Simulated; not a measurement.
# MnO (Manganosite, Fm-3m): phonons up a ladder of methods, part 3 of 3

Aim: how much do the phonons of MnO (Manganosite, Fm-3m) hang on the functional and the potentials, and what does each cost?

DFT PBEsol+U, scalar-relativistic, plane waves, PAW; PAW set soft_1 (the session's first sound run).

So far, highest optical mode at the zone centre (no LO-TO term) (cm⁻¹): step 9 (phonons at this level, U eff Mn: 3.9 eV, level PBEsol+U, PAW; PAW set soft 1) 475; step 11 (phonons at this level, level PBEsol, PAW; PAW set soft 1) 431.

### Step 12. Relaxation at the next level, level LDA+U, PAW; PAW set soft 1, U eff Mn: 3.9 eV

LDA is the simplest rung. It overbinds, so a smaller cell is to be expected. The cell is relaxed at this level first, starting from the base cell; the level goes from PBEsol+U, PAW; PAW set soft_1 to LDA+U, PAW; PAW set soft_1.

This step: DFT LDA+U, scalar-relativistic, plane waves, PAW; PAW set soft_1.

Input file input.yaml:

```yaml
crystal:
  lattice:
    - [2.2407743879, 0.0, -2.2407743879]
    - [2.2407743879, -2.2407743879, 0.0]
    - [-2.1766328073, -2.1766328073, -4.4174071951]
  atoms:
    - { symbol: Mn, position: [0.0, 0.5, 0.5], spin: -4.65 }
    - { symbol: Mn, position: [0.0, 0.0, 0.0], spin: 4.65 }
    - { symbol: O, position: [0.5, 0.25, 0.75] }
    - { symbol: O, position: [0.5, 0.75, 0.25] }
kpoints:
  mp_grid: { grid: [12, 12, 12] }
hamiltonian:
  xc: lda
  hubbard:
    sites: [{ species: Mn, l: d, u_eff: 3.9 }]
    projectors: ortho-atomic
  pseudopotentials: { kind: paw, paw: { folder: soft_1 }, xc_functional: pbe }
scf:
  occupations: { method: gaussian, width: 0.02 }
output:
  forces: true
  stress: true
  eigenvalues: true
  populations: true
magnetization:
  spin_polarized: true
relax:
  adjacent_minimum: "off"
  f_tol: 0.001
  max_steps: 60
  cell: { stress_tol: 0.01 }
```

Run with:

```sh
$ dft run input.yaml --threads 4 --pin off --max-ram 16384MiB --backend cpu --events-out ev --progress --plain --runs-dir out
```

Numbers of over 12 decimals in the logs are rounded to 6 here.

What it wrote:

```text
[...]
Crystal: 4 atoms, lattice volume = 44.038 Å³
Basis set: ecut = 420 eV, 845 PW (Γ)
Bands: 31, of which v1, the nominal top of the filled ones, is band 21 counted from 1 (20 counted from 0)
Symmetry: 12 space group operations
[...]
k-points: 189 of 1728
[...]
Starting moments: Σ|m| = 9.3 μB on 2 of 4 sites
[...]
- { symbol: Mn, position: [0.0, 0.0, -1.1102230246251565e-16] }
    - { symbol: O, position: [0.500000, 0.250000, 0.750000] }
    - { symbol: O, position: [0.500000, 0.750000, 0.25] }
--- Löwdin populations: 4 sites ---
  site symbol       q [e]    m [muB]
     0     Mn     13.7861    -4.6499
     1     Mn     13.7861     4.6499
     2      O      7.0785    -0.0000
     3      O      7.0785    -0.0000
  spilling = 0.006446 (of n_electrons = 42.000000)
[key lines of the parts left out:]
SCF converged after 6 iterations
Magnetization: 0.0000 μB (21.0000 up, 21.0000 down)
Free energy (F): -8790.457886 eV
Fermi energy:    13.021544 eV
P = ⅓ Tr σ = -0.0038 GPa (-0.038 kbar)
```

Elapsed: 29 s, on 4 threads of Arm Neoverse V1, shared host; peak memory 0.76 GiB; 1.9 min of CPU time.

Step by step:

| step | energy less that of the first step (eV) | largest force component (eV/Å) | pressure (GPa) | volume (Å³) |
| --- | --- | --- | --- | --- |
| 1 | 0.0000 | 0.0000 | -6.31 | 44.04 |
| 2 | -0.0370 | 0.0000 | -1.61 | 42.74 |
| 3 | -0.0406 | 0.0000 | 0.10 | 42.30 |
| 4 | -0.0405 | 0.0000 | 0.00 | 42.33 |
| 5* | -0.0356 | 0.0000 | -0.15 | 42.33 |
| 6 | -0.0357 | 0.0000 | 0.00 | 42.29 |
| 7* | -0.0356 | 0.0000 | 0.00 | 42.29 |

Relaxation steps marked * repeat the geometry before them on a plane-wave basis chosen anew for their cell, so energy and pressure can jump there.

Forces are held to the 12 operations that the run works with; a distortion that breaks them can't arise in this run.

| conventional cell, symmetrised | before | after | change |
| --- | --- | --- | --- |
| a (Å) | 3.169 | 3.128 | -1.3 % |
| b (Å) | 3.169 | 3.128 | -1.3 % |
| c (Å) | 7.596 | 7.488 | -1.4 % |
| volume (Å³/atom) | 11.01 | 10.57 | -4.0 % |

Final coordinates:

```xyz
4
Lattice="2.2116 0.0000 -2.2116 2.2116 -2.2116 0.0000 -2.1451 -2.1451 -4.3567" Properties=species:S:1:pos:R:3 pbc="T T T"
Mn    0.0333   -2.1784   -2.1784
Mn    0.0000    0.0000    0.0000
O     0.0499   -2.1617   -4.3734
O     2.2283   -2.1950   -2.1950
```

The volume is 10.57 Å³/atom, -4.0 % against the base level.

### Step 13. Phonons at this level, U eff Mn: 3.9 eV, level LDA+U, PAW; PAW set soft 1

Phonons at this level's own cell.

input.yaml, the sections that differ from step 12:

```yaml
crystal:
  lattice:
    - [2.2116226462, 0.0, -2.2116226462]
    - [2.2116226462, -2.2116226462, 0.0]
    - [-2.145097634, -2.145097634, -4.3567202801]
  atoms:
    - { symbol: Mn, position: [0.0, 0.5, 0.5], spin: -4.58 }
    - { symbol: Mn, position: [0.0, 0.0, 0.0], spin: 4.58 }
    - { symbol: O, position: [0.5, 0.25, 0.75] }
    - { symbol: O, position: [0.5, 0.75, 0.25] }
scf:
  occupations: { method: gaussian, width: 0.02 }
  convergence: { dr2_threshold: 1.0e-10 }
output:
  eigenvalues: true
  populations: true
phonons:
  method: dfpt
  dielectric: true
  rigid_motions: translations
# kpoints, hamiltonian, magnetization: as in step 12
# relax: removed
```

What it wrote:

```text
[...]
Crystal: 4 atoms, lattice volume = 42.294 Å³
Basis set: ecut = 420 eV, 821 PW (Γ), exchange–correlation on 72×72×72 points (8 copies of the dense FFT grid, shifted against one another)
Bands: 31, of which v1, the nominal top of the filled ones, is band 21 counted from 1 (20 counted from 0)
Symmetry: 12 space group operations
[...]
k-points: 189 of 1728
[...]
ω (cm⁻¹)  modes    IR ((D/Å)²/amu)
[...]
280.64      1            20.6364
        293.09      1             0.0000
        488.33      1             0.0000
        524.51      1            21.5385
--- Löwdin populations: 4 sites ---
  site symbol       q [e]    m [muB]
     0     Mn     13.7861    -4.6499
     1     Mn     13.7861     4.6499
     2      O      7.0785     0.0000
     3      O      7.0785     0.0000
  spilling = 0.006446 (of n_electrons = 42.000000)
[key lines of the parts left out:]
SCF converged after 3 iterations
Magnetization: 0.0000 μB (21.0000 up, 21.0000 down)
Free energy (F): -8790.457887 eV
Fermi energy:    13.021542 eV
```

Wall time 10 min (4 threads); peak memory 5.5 GiB; 41 min of CPU time.

Without the LO-TO term. Patterns of degenerate modes are one choice out of their space. Modes at Γ, with each element's share of the kinetic energy:

| mode | frequency (cm⁻¹) | Mn % | O % |
| --- | --- | --- | --- |
| 1 | 0.0 | 77 | 23 |
| 2 | 0.0 | 77 | 23 |
| 3 | 0.0 | 77 | 23 |
| 4 | 137.3 | 100 | 0 |
| 5 | 137.3 | 100 | 0 |
| 6 | 246.1 | 23 | 77 |
| 7 | 246.1 | 23 | 77 |
| 8 | 253.3 | 0 | 100 |
| 9 | 253.3 | 0 | 100 |
| 10 | 293.1 | 100 | 0 |
| 11 | 296.1 | 23 | 77 |
| 12 | 488.3 | 0 | 100 |

The highest optical mode at the zone centre (no LO-TO term) is 488.3 cm⁻¹, +13.3 cm⁻¹ against the base run, at a volume -4.0 % from the base. Acoustic zeros apart, the lowest mode solved is real, 137 cm⁻¹.

### Step 14. Relaxation at the next level, level PBE+U, PAW; PAW set soft 1, U eff Mn: 3.9 eV

PBE is the common GGA; it tends to give cells a little large. The cell is relaxed at this level first, starting from the base cell; the level goes from PBEsol+U, PAW; PAW set soft_1 to PBE+U, PAW; PAW set soft_1.

This step: DFT PBE+U, scalar-relativistic, plane waves, PAW; PAW set soft_1.

Input file input.yaml:

```yaml
crystal:
  lattice:
    - [2.2407743879, 0.0, -2.2407743879]
    - [2.2407743879, -2.2407743879, 0.0]
    - [-2.1766328073, -2.1766328073, -4.4174071951]
  atoms:
    - { symbol: Mn, position: [0.0, 0.5, 0.5], spin: -4.65 }
    - { symbol: Mn, position: [0.0, 0.0, 0.0], spin: 4.65 }
    - { symbol: O, position: [0.5, 0.25, 0.75] }
    - { symbol: O, position: [0.5, 0.75, 0.25] }
kpoints:
  mp_grid: { grid: [12, 12, 12] }
hamiltonian:
  xc: pbe
  hubbard:
    sites: [{ species: Mn, l: d, u_eff: 3.9 }]
    projectors: ortho-atomic
  pseudopotentials: { kind: paw, paw: { folder: soft_1 } }
scf:
  occupations: { method: gaussian, width: 0.02 }
output:
  forces: true
  stress: true
  eigenvalues: true
  populations: true
magnetization:
  spin_polarized: true
relax:
  adjacent_minimum: "off"
  f_tol: 0.001
  max_steps: 60
  cell: { stress_tol: 0.01 }
```

What it wrote:

```text
[...]
Crystal: 4 atoms, lattice volume = 44.038 Å³
Basis set: ecut = 420 eV, 845 PW (Γ), exchange–correlation on 48×48×72 points (8 copies of the dense FFT grid, shifted against one another)
Bands: 31, of which v1, the nominal top of the filled ones, is band 21 counted from 1 (20 counted from 0)
Symmetry: 12 space group operations
[...]
- { symbol: Mn, position: [0.0, 0.0, 0.0] }
    - { symbol: O, position: [0.500000, 0.250000, 0.75] }
    - { symbol: O, position: [0.500000, 0.750000, 0.25] }
--- Löwdin populations: 4 sites ---
  site symbol       q [e]    m [muB]
     0     Mn     13.7432    -4.7264
     1     Mn     13.7432     4.7264
     2      O      7.1209    -0.0000
     3      O      7.1209    -0.0000
  spilling = 0.006470 (of n_electrons = 42.000000)
[key lines of the parts left out:]
SCF converged after 6 iterations
Magnetization: 0.0000 μB (21.0000 up, 21.0000 down)
Free energy (F): -8931.245043 eV
Fermi energy:    11.721640 eV
P = ⅓ Tr σ = 0.0042 GPa (0.042 kbar)
```

Run time: 33 s. Hardware: 4 threads; peak memory 0.78 GiB.

Step by step:

| step | energy less that of the first step (eV) | largest force component (eV/Å) | pressure (GPa) | volume (Å³) |
| --- | --- | --- | --- | --- |
| 1 | 0.0000 | 0.0000 | 6.43 | 44.04 |
| 2 | -0.0298 | 0.0000 | 1.61 | 45.39 |
| 3 | -0.0311 | 0.0000 | 0.09 | 45.86 |
| 4 | -0.0310 | 0.0000 | 0.00 | 45.89 |
| 5 | -0.0310 | 0.0000 | 0.00 | 45.89 |
| 6* | -0.0367 | 0.0000 | 0.14 | 45.89 |
| 7 | -0.0366 | 0.0000 | 0.00 | 45.93 |
| 8* | -0.0367 | 0.0000 | 0.00 | 45.93 |

Relaxation steps marked * repeat the geometry before them on a plane-wave basis chosen anew for their cell, so energy and pressure can jump there.

Forces are held to the 12 operations that the run works with; a distortion that breaks them can't arise in this run.

| conventional cell, symmetrised | before | after | change |
| --- | --- | --- | --- |
| a (Å) | 3.169 | 3.211 | +1.3 % |
| b (Å) | 3.169 | 3.211 | +1.3 % |
| c (Å) | 7.596 | 7.716 | +1.6 % |
| volume (Å³/atom) | 11.01 | 11.48 | +4.3 % |

The relaxed structure:

```cif
data_structure
_symmetry_space_group_name_H-M 'P 1'
_symmetry_Int_Tables_number 1
_cell_length_a 3.2111
_cell_length_b 3.2111
_cell_length_c 5.4678
_cell_angle_alpha 90.000
_cell_angle_beta 72.924
_cell_angle_gamma 60.000
_cell_volume 45.93
loop_
_atom_site_label
_atom_site_type_symbol
_atom_site_fract_x
_atom_site_fract_y
_atom_site_fract_z
_atom_site_occupancy
Mn1 Mn 0.00000 0.50000 0.50000 1
Mn2 Mn 0.00000 0.00000 0.00000 1
O3 O 0.50000 0.25000 0.75000 1
O4 O 0.50000 0.75000 0.25000 1
```

The volume is 11.48 Å³/atom, +4.3 % against the base level.

### Step 15. Phonons at this level, U eff Mn: 3.9 eV, level PBE+U, PAW; PAW set soft 1

Phonons at this level's own cell.

input.yaml, the sections that differ from step 14:

```yaml
crystal:
  lattice:
    - [2.2705819773, 0.0, -2.2705819773]
    - [2.2705819773, -2.2705819773, 0.0]
    - [-2.2129730697, -2.2129730697, -4.483555047]
  atoms:
    - { symbol: Mn, position: [0.0, 0.5, 0.5], spin: -4.7 }
    - { symbol: Mn, position: [0.0, 0.0, 0.0], spin: 4.7 }
    - { symbol: O, position: [0.5, 0.25, 0.75] }
    - { symbol: O, position: [0.5, 0.75, 0.25] }
scf:
  occupations: { method: gaussian, width: 0.02 }
  convergence: { dr2_threshold: 1.0e-10 }
output:
  eigenvalues: true
  populations: true
phonons:
  method: dfpt
  dielectric: true
  rigid_motions: translations
# kpoints, hamiltonian, magnetization: as in step 14
# relax: removed
```

What it wrote:

```text
[...]
Crystal: 4 atoms, lattice volume = 45.933 Å³
Basis set: ecut = 420 eV, 911 PW (Γ), exchange–correlation on 80×80×80 points (8 copies of the dense FFT grid, shifted against one another)
Bands: 31, of which v1, the nominal top of the filled ones, is band 21 counted from 1 (20 counted from 0)
Symmetry: 12 space group operations
[...]
k-points: 189 of 1728
[...]
ω (cm⁻¹)  modes    IR ((D/Å)²/amu)
[...]
242.51      1            20.9336
        285.40      1             0.0000
        463.56      1             0.0000
        499.87      1            21.6542
--- Löwdin populations: 4 sites ---
  site symbol       q [e]    m [muB]
     0     Mn     13.7432    -4.7264
     1     Mn     13.7432     4.7264
     2      O      7.1209     0.0000
     3      O      7.1209     0.0000
  spilling = 0.006470 (of n_electrons = 42.000000)
[key lines of the parts left out:]
SCF converged after 3 iterations
Magnetization: 0.0000 μB (21.0000 up, 21.0000 down)
Free energy (F): -8931.245043 eV
Fermi energy:    11.721638 eV
```

The job ended after 13 min (4 threads; peak memory 6.1 GiB; 52 min of CPU time).

The highest optical mode at the zone centre (no LO-TO term) is 463.6 cm⁻¹, -11.4 cm⁻¹ against the base run, at a volume +4.3 % from the base. Acoustic zeros apart, the lowest mode solved is real, 127 cm⁻¹.

### Step 16. Side by side

Times are for 4 threads of Arm Neoverse V1, shared host. Results by setting:

| no. | level | highest optical mode at the zone centre (no LO-TO term) (cm⁻¹) | volume per atom (Å³) | lowest optical zone-centre mode (cm⁻¹) | time | memory (GiB) |
| --- | --- | --- | --- | --- | --- | --- |
| 1 | PBEsol+U, PAW; PAW set soft_1 | 475 | 11.01 | 134.0 | 11 min | 5.8 |
| 2 | PBEsol, PAW; PAW set soft_1 | 431.1 | 10.39 | 28.42 | 6.1 min | 4.5 |
| 3 | LDA+U, PAW; PAW set soft_1 | 488.3 | 10.57 | 137.3 | 10 min | 5.5 |
| 4 | PBE+U, PAW; PAW set soft_1 | 463.6 | 11.48 | 127.1 | 13 min | 6.1 |

### Step 17. Outcome

| Quantity | Value |
| --- | --- |
| highest optical mode at the zone centre (no LO-TO term), PBEsol+U, PAW; PAW set soft_1 | 475 cm⁻¹ |
| highest optical mode at the zone centre (no LO-TO term), PBEsol, PAW; PAW set soft_1 | 431 cm⁻¹ |
| highest optical mode at the zone centre (no LO-TO term), LDA+U, PAW; PAW set soft_1 | 488 cm⁻¹ |
| highest optical mode at the zone centre (no LO-TO term), PBE+U, PAW; PAW set soft_1 | 464 cm⁻¹ |

**Reading.** Across the rungs the highest optical mode at the zone centre (no LO-TO term) spans 431 cm⁻¹ (PBEsol, PAW; PAW set soft_1) to 488 cm⁻¹ (LDA+U, PAW; PAW set soft_1), a spread of 12.1 % of the base value, while the cell spans 10.39 (PBEsol, PAW; PAW set soft_1) to 11.48 Å³/atom (PBE+U, PAW; PAW set soft_1). The phonon runs cost from 24 min (PBEsol, PAW; PAW set soft_1) to 52 min (PBE+U, PAW; PAW set soft_1) of CPU time. The lowest optical mode at Γ spans 28 cm⁻¹ (PBEsol, PAW; PAW set soft_1) to 137 cm⁻¹ (LDA+U, PAW; PAW set soft_1). The magnetic order is imposed (antiferromagnetic, q = (0.5, 0.5, 0.5), in the reciprocal basis of the primitive cell) and the runs use its cell of 4 atoms, a multiple of the chemical cell, so that Γ here also holds zone-boundary modes of the chemical cell; it can lower the symmetry of the database entry. The magnetic state is the one that the run reached from its starting moments; a lower one was not ruled out. The PAW files were made for PBE and serve the other functionals too. These are harmonic frequencies at zero temperature: anharmonic shifts, linewidths and thermal expansion are left out.

[Logs are printed without paths, hosts, clocks, repeated set-up lines and the standing remarks that a program may print on its own settings, such as how far it seeks lower states.]

[Hosts, paths, dates, database ids (printed as entryN), source tags and the programs' standing remarks are cut or masked in the printed files.]
